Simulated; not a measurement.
# A failed many-body run on NaCl (Halite)

Aim: the G0W0 gap of NaCl (Halite). The first input has a fault.

Calculated with an electronic-structure code; G0W0 on PBE, plane waves, PAW.

## Step 1: Starting point

The structure is cubic, space group Fm-3m (No. 225). The conventional cell has a = 5.640 Å, b = 5.640 Å, c = 5.640 Å, α = 90.00°, β = 90.00°, γ = 90.00°. Na has 6 Cl at 2.82 Å nearest. Nearest to Cl lie 6 Na at 2.82 Å. Farther neighbours and most contacts between anions are not listed.

The cell and positions come from the Crystallography Open Database and are kept as given unless a step says otherwise. The default PAW set here is soft_2. Its files were made with PBE.

## Step 2: First try

File input.yaml:

```yaml
crystal:
  lattice:
    - [0.0, 2.82005, 2.82005]
    - [2.82005, 0.0, 2.82005]
    - [2.82005, 2.82005, 0.0]
  atoms:
    - { symbol: Na, position: [0.0, 0.0, 0.0] }
    - { symbol: Cl, position: [0.5, 0.5, 0.5] }
kpoints:
  mp_grid: { grid: [4, 4, 4] }
hamiltonian:
  xc: pbe
scf:
  occupations: { method: fixed }
gw:
  n_empty_bands: 72
  ecut_chi: 10
  qp_bands: [v2, c2]
  qp_kpoints: band_edges
  screening: { model: contour_deformation }
```

Launch:

```console
$ dft run input.yaml --threads 3 --pin off --max-ram 92160MiB --backend cuda --events-out ev --progress --plain --runs-dir out --devices 1 --max-vram 13GiB
```

Numbers of over 12 decimals in the logs are rounded to 6 here.

The log of the run:

```text
GPUs: using 1 of 1 available (devices: 1).
Engine: dft, x86_64-unknown-linux-gnu
Pseudopotentials: kind: paw
Pseudopotential: Na, paw, valence charge 9, recommended cutoff 420 eV (normal), Na.paw
Pseudopotential: Cl, paw, valence charge 7, recommended cutoff 420 eV (normal), Cl.paw
Functional definition: PBE
  parameter kappa = 0.804
  parameter beta = 0.066725
  exchange = pbe_x(kappa = kappa, mu = beta*pi^2/3)
  correlation = pbe_c(beta = beta)
device memory: the entry about to start is reckoned to put 0.8 GiB on a device that reports 53.9 GiB free (of which the cap on the GPU budget leaves the run 13.0 GiB)
GPU FFT provider: cuFFT
GPU libraries: cuBLAS 13.8.2, cuFFT 12.4.0, cuSOLVER 12.3.4
Crystal: 2 atoms, lattice volume = 44.854 Å³
Basis set: ecut = 420 eV, 893 PW (Γ)
Bands: 12, of which v1, the nominal top of the filled ones, is band 8 counted from 1 (7 counted from 0)
Symmetry: 48 space group operations
Space group: Fm-3m (ITA 225), of the structure as read, at distance tolerance 3.6e-5 Å
k-points: 8 of 64
Non-local potential: Na, projectors of the file, l = 0: 3, l = 1: 2, l = 2: 1
Non-local potential: Cl, projectors of the file, l = 0: 2, l = 1: 2, l = 2: 2
PAW form: soft (Blöchl's): semilocal exchange-correlation on the pseudo side does not see the compensation charge
PAW one-centre angular grid: Na, 110 points (default); XC on 64 Gauss nodes
PAW one-centre angular grid: Cl, 110 points (default); XC on 64 Gauss nodes
Initial density: superposition of atomic densities (neutral atoms: chi_scale 0, normalization atom), corrected by the library's trained network
Initial wavefunctions: pseudopotential atomic-orbital guess
GPU buffer pool allocated for 19683 grid points (all kernels)
GPU transforms: local potential and band sums: pruned to the plane-wave sphere, on 25×27×27
Functional: x = pbe(κ = 0.804, μ = 0.219515), c = pbe(β = 0.066725)
SCF iter   1: F=—  HF=-2569.550424 eV  |F-HF|=—  |Δ(HF+E_count)|=         —  Δρ=1.05e-3  dr2=7.40e-4  ethr=1.77e-3  ⟨swp⟩=4.9  Hψ=486  notcnv=0  defer=11
preconditioner: auto → none  [insulator: Δε(μ)=5.105 eV  Ē_g=20.935 eV  n_scr=14 (ndim 8)  ℏωp=20.7 eV  f_vac=0.033  ε∞_Penn≈2.0]
SCF iter   2: F=—  HF=-2569.550530 eV  |F-HF|=—  |Δ(HF+E_count)|=   1.06e-4  Δρ=1.13e-3  dr2=8.72e-4  ethr=4.63e-6  ⟨swp⟩=2.0  Hψ=231  notcnv=0  defer=13
SCF iter   3: F=—  HF=-2569.550290 eV  |F-HF|=—  |Δ(HF+E_count)|=   2.40e-4  Δρ=5.41e-4  dr2=2.07e-4  ethr=4.63e-6  ⟨swp⟩=2.4  Hψ=125  notcnv=0  defer=13
SCF iter   4: F=—  HF=-2569.550228 eV  |F-HF|=—  |Δ(HF+E_count)|=   6.19e-5  Δρ=2.04e-4  dr2=3.07e-5  ethr=1.29e-6  ⟨swp⟩=2.2  Hψ=114  notcnv=0  defer=3
SCF iter   5: F=—  HF=-2569.550220 eV  |F-HF|=—  |Δ(HF+E_count)|=   8.74e-6  Δρ=6.05e-5  dr2=2.54e-6  ethr=1.92e-7  ⟨swp⟩=2.0  Hψ=120  notcnv=0
SCF iter   6: F=—  HF=-2569.550219 eV  |F-HF|=—  |Δ(HF+E_count)|=   4.33e-7  Δρ=3.74e-5  dr2=1.04e-6  ethr=1.59e-8  ⟨swp⟩=1.0  Hψ=96  notcnv=0
SCF iter   7: F=—  HF=-2569.550219 eV  |F-HF|=—  |Δ(HF+E_count)|=   2.32e-7  Δρ=2.07e-5  dr2=3.14e-7  ethr=6.48e-9  ⟨swp⟩=1.0  Hψ=96  notcnv=0
SCF iter   8: F=-2569.550219 eV  HF=-2569.550219 eV  |F-HF|=1.35e-8  |Δ(HF+E_count)|=   9.11e-8  Δρ=5.17e-6  dr2=1.89e-8  ethr=6.25e-10  ⟨swp⟩=5.1  Hψ=368  notcnv=0
SCF 1 converged in 8 iterations: F = -2569.550219 eV  dr2 = 1.89e-8
[...]
device memory: the entry about to start is reckoned to put 1.1 GiB on a device that reports 54.9 GiB free (of which the cap on the GPU budget leaves the run 13.0 GiB)
NSCF: frozen V_eff on 8 k-points
[...]
device memory: the entry about to start is reckoned to put 1.5 GiB on a device that reports 55.9 GiB free (of which the cap on the GPU budget leaves the run 13.0 GiB)
NSCF: frozen V_eff on 8 k-points
G₀W₀ screening: q 1/8
[... further progress lines ...]
device memory: the entry about to start is reckoned to put 0.3 GiB on a device that reports 55.4 GiB free (of which the cap on the GPU budget leaves the run 13.0 GiB)
NSCF: frozen V_eff on 1 k-points
SCF converged after 8 iterations
Free energy (F): -2569.550219 eV
Harris-Foulkes:  -2569.550219 eV  (|F-HF|=1.35e-8)
Internal energy: -2569.550219 eV  (E = F + TS)
E sigma→0 (E₀):  -2569.550219 eV
Fermi energy:    1.106933 eV
--- Per-component energies (eV) ---
  E_band       = -234.643631
  E_kinetic    = 283.117697
  E_local      = -1529.764860  (includes V_loc(G=0)·N_el)
  E_nonlocal   = 143.577717
  E_hartree    = 539.299040
  E_xc         = -147.097807
  E_vxc        = -173.392914  (∫ρ·V_xc dr)
  E_paw        = -922.545029  (= ΣΔE_a)
  E_vpaw       = -36.781527  (= ΣTr[D̂ρ^β])
  E_aug_tail   = 0.000073  (compensation charges beyond the density's cutoff)
  E_ewald      = -936.137051
  E_smearing   = -0.000000  (= −TS)
  E_closure    = -0.000000  (closes the sum)
  Σ components = -2569.550219   (vs F -2569.550219, Δ=0.00e0)
--- Band table (eV; the first three rows and the last of 8) ---
  k-point 0: bands = [... 4 lower, -11.5488, 1.1069, 1.1069, 1.1069, 6.2129, 12.1389, 12.1389, 12.1389]
  k-point 1: bands = [... 4 lower, -11.3867, 0.0124, 0.9715, 0.9715, 7.6823, 11.0805, 12.4107, 12.4107]
  k-point 2: bands = [... 4 lower, -11.2149, -0.8143, 0.8442, 0.8442, 8.3633, 11.7340, 11.9916, 11.9916]
  k-point 7: bands = [... 4 lower, -11.1503, -0.0780, -0.0780, 0.3557, 9.9026, 10.7775, 10.7775, 12.4164]
--- G₀W₀: contour deformation, 5 samples at zero and on the imaginary axis and 2 off it, 64 q-points, 72 empty bands' worth ---
  eigenvalues of the whole cell's RPA ε∞ on this k-mesh (on a slab, of 1 + 4πα/V) = 2.7692, 2.7692, 2.7692; static W/v taken at q = 0 is 0.361113
  bands read: the sum over 80 bands ends inside a degenerate multiplet in 2 slots, whose members it reads at an even weight; the widest, k=2: bands 80 to 81 (counted from 1) at 1/2 each
  gw.qp_kpoints: band_edges: 7 of 8 stored k-points solved, in 1 pass; an edge of the gap read off the rows below is read off those points alone
    valence top: of the k-points left out ik 7 came nearest to being solved in a further pass, in band 8 (counted from 1, as in the quasiparticle table): it holds the edge there only if its correction is more favourable than any solved in that band by at least 0.751 eV; those differ by 0.110 eV
    conduction bottom: of the k-points left out ik 7 came nearest to being solved in a further pass, in band 9 (counted from 1, as in the quasiparticle table): it holds the edge there only if its correction is more favourable than any solved in that band by at least 3.664 eV; those differ by 0.368 eV
    ik  band        ε_KS         Σx   Σc(E_QP)       V_xc       Z   E_QP_lin       E_QP  E_QP is
     0     7      1.1069   -21.1587     2.6434   -16.7872  0.8562    -0.6522    -0.6211  root
     0     8      1.1069   -21.1587     2.6434   -16.7872  0.8562    -0.6522    -0.6211  root
     0     9      6.2129    -5.1995    -2.8838    -9.2162  0.8650     7.3558     7.3458  root
     0    10     12.1389    -3.6727    -3.1568    -8.4583  0.8556    13.7976    13.7677  root
     1     7      0.9715   -20.9682     2.6704   -16.5446  0.8549    -0.8145    -0.7817  root
     1     8      0.9715   -20.9682     2.6704   -16.5446  0.8549    -0.8145    -0.7817  root
     1     9      7.6823    -5.7299    -2.9691    -9.9177  0.8613     8.9137     8.9010  root
     1    10     11.0805    -4.3405    -3.2000    -8.9284  0.8528    12.4892    12.4684  root
     2     7      0.8442   -20.8081     2.7004   -16.3306  0.8536    -0.9674    -0.9329  root
     2     8      0.8442   -20.8081     2.7004   -16.3306  0.8536    -0.9674    -0.9329  root
     2     9      8.3633    -4.2592    -2.9560    -8.3227  0.8618     9.4812     9.4708  root
     2    10     11.7340    -6.8661    -3.5962   -12.0778  0.8364    13.3866    13.3495  root
     3     7      0.7905   -20.7890     2.7046   -16.2980  0.8531    -1.0308    -0.9958  root
     3     8      0.7905   -20.7890     2.7046   -16.2980  0.8531    -1.0308    -0.9958  root
[...]
5    10     10.7658    -4.5284    -3.1628    -9.0121  0.8536    12.1049    12.0867  root
     6     7      0.5113   -20.5438     2.7709   -15.9346  0.8501    -1.3658    -1.3270  root
     6     8      0.5113   -20.5438     2.7709   -15.9346  0.8501    -1.3658    -1.3270  root
     6     9      8.6194    -4.6546    -2.9908    -9.1214  0.8635    10.1141    10.0954  root
     6    10      9.1540    -3.1017    -2.9187    -7.1323  0.8635    10.2764    10.2659  root
```

Run time: 5.4 s. Hardware: 1 × NVIDIA H100 80GB HBM3 (shared by 6 runs) with 3 threads of AMD EPYC 7R13 (Zen 3), shared host; peak memory 0.99 GiB; 5 s of CPU time.

**What went wrong?**

The run ended normally, though the input holds a fault or crude settings.

The fault: screening cutoff of 10 eV. Nearly all local fields and short-range correlation are left out.

It printed a gap of 7.97 eV, which is an artefact of the settings.

## Step 3: A better input

Now the one-shot GW correction: screening in the RPA, then the self-energy of the levels asked for.

input.yaml, the sections that differ from step 2:

```yaml
kpoints:
  mp_grid: { grid: [6, 6, 6] }
gw:
  n_empty_bands: 133
  ecut_chi: 120
  qp_bands: [v2, c2]
  qp_kpoints: band_edges
  screening: { model: contour_deformation }
# crystal, hamiltonian, scf: as in step 2
```

The log of the run:

```text
GPUs: using 1 of 1 available (devices: 1).
[...]
GPU FFT provider: cuFFT
GPU libraries: cuBLAS 13.8.2, cuFFT 12.4.0, cuSOLVER 12.3.4
Crystal: 2 atoms, lattice volume = 44.854 Å³
Basis set: ecut = 420 eV, 893 PW (Γ)
Bands: 12, of which v1, the nominal top of the filled ones, is band 8 counted from 1 (7 counted from 0)
[... 1 set-up line as in the run before ...]
[...]
k-points: 16 of 216
[...]
GPU buffer pool allocated for 19683 grid points (all kernels)
[...]
SCF iter   1: F=—  HF=-2569.552052 eV  |F-HF|=—  |Δ(HF+E_count)|=         —  Δρ=9.47e-4  dr2=5.57e-4  ethr=1.77e-3  ⟨swp⟩=4.9  Hψ=979  notcnv=0  defer=24
[...]
SCF iter   8: F=-2569.551913 eV  HF=-2569.551913 eV  |F-HF|=7.71e-9  |Δ(HF+E_count)|=   4.34e-8  Δρ=3.82e-6  dr2=1.05e-8  ethr=6.25e-10  ⟨swp⟩=4.1  Hψ=655  notcnv=0
SCF 1 converged in 8 iterations: F = -2569.551913 eV  dr2 = 1.05e-8
[...]
0     7      1.1046   -21.1212     2.4585   -16.7875  0.7995    -0.8112    -0.7706  root
     0     8      1.1046   -21.1212     2.4585   -16.7875  0.7995    -0.8112    -0.7706  root
     0     9      6.2117    -5.2537    -3.1340    -9.2169  0.8599     7.0457     7.0409  root
     0    10     12.1378    -3.6858    -3.5574    -8.4594  0.8453    13.3692    13.3540  root
     1     7      1.0358   -21.0260     2.4744   -16.6622  0.7991    -0.8953    -0.8536  root
     1     8      1.0358   -21.0260     2.4744   -16.6622  0.7991    -0.8953    -0.8536  root
     1     9      7.0239    -5.8650    -3.1767    -9.9359  0.8542     7.9240     7.9181  root
     1    10     11.3796    -3.7310    -3.4829    -8.2883  0.8454    12.4658    12.4540  root
[...]
13     7      0.3627   -20.2042     2.6106   -15.5885  0.7967    -1.6952    -1.6424  root
    13     8      0.6826   -20.5805     2.5471   -16.0803  0.7976    -1.3179    -1.2705  root
    13     9      9.4595    -5.8757    -3.4586   -10.4636  0.8442    10.6008    10.5889  root
    13    10     10.2616    -4.0074    -3.3324    -8.3231  0.8485    11.2538    11.2449  root
[key lines of the parts left out:]
SCF converged after 8 iterations
Free energy (F): -2569.551913 eV
Fermi energy:    1.104588 eV
```

Elapsed: 17 s, on 1 × NVIDIA H100 80GB HBM3 (shared by 6 runs) with 3 threads; peak memory 1.1 GiB; 24 s of CPU time.

Numbers from this step:

| Quantity | Value |
| --- | --- |
| bands summed | 141 |
| RPA ε∞ on this mesh (eigenvalues) | 2.338, 2.338, 2.338 |
| plane waves in the screening matrix | 137 |
| q-points in the mesh | 216 |
| G0W0 gap on the mesh | 7.812 eV |
| k of the valence top | 0, 0, 0 |
| k of the conduction bottom | 0, 0, 0 |
| starting gap on the mesh | 5.107 eV |
| Z at the valence top | 0.7995 |
| Z at the conduction bottom | 0.8599 |
| least direct G0W0 gap on the computed points | 7.812 eV |

The gap on the mesh goes from 5.11 eV to 7.81 eV, a correction of +2.70 eV. Between the two edge states, bare exchange in place of the xc potential would open the gap by 8.30 eV, and correlation takes back 5.59 eV.

## Step 4: Outcome

```yaml
first_try: converged after 5.4 s
better_run: G0W0 gap on the mesh 7.81 eV (6×6×6 mesh, 133 empty bands, screening to 120 eV)
```

What this shows: The second run differs in: mesh, empty bands and screening cutoff (eV). Bands and cutoff are finite, so the gap is not at the basis limit. The miss can reach some tenths of an eV and take either sign; the mesh is an error of its own.

[Paths, hosts, dates, memory and timing lines, banners, echoed tables and standing remarks are left out of the program output.]

[Logs are printed without paths, hosts, clocks, repeated set-up lines and the standing remarks that a program may print on its own settings, such as how far it seeks lower states.]

[Runs of the session that timed out or met a known fault of the program may be left out.]

[Cells called generated may have been cut or substituted from an entry of the Crystallography Open Database or the Materials Project.]

[Hosts, paths, dates, database ids (printed as entryN), source tags and the programs' standing remarks are cut or masked in the printed files.]
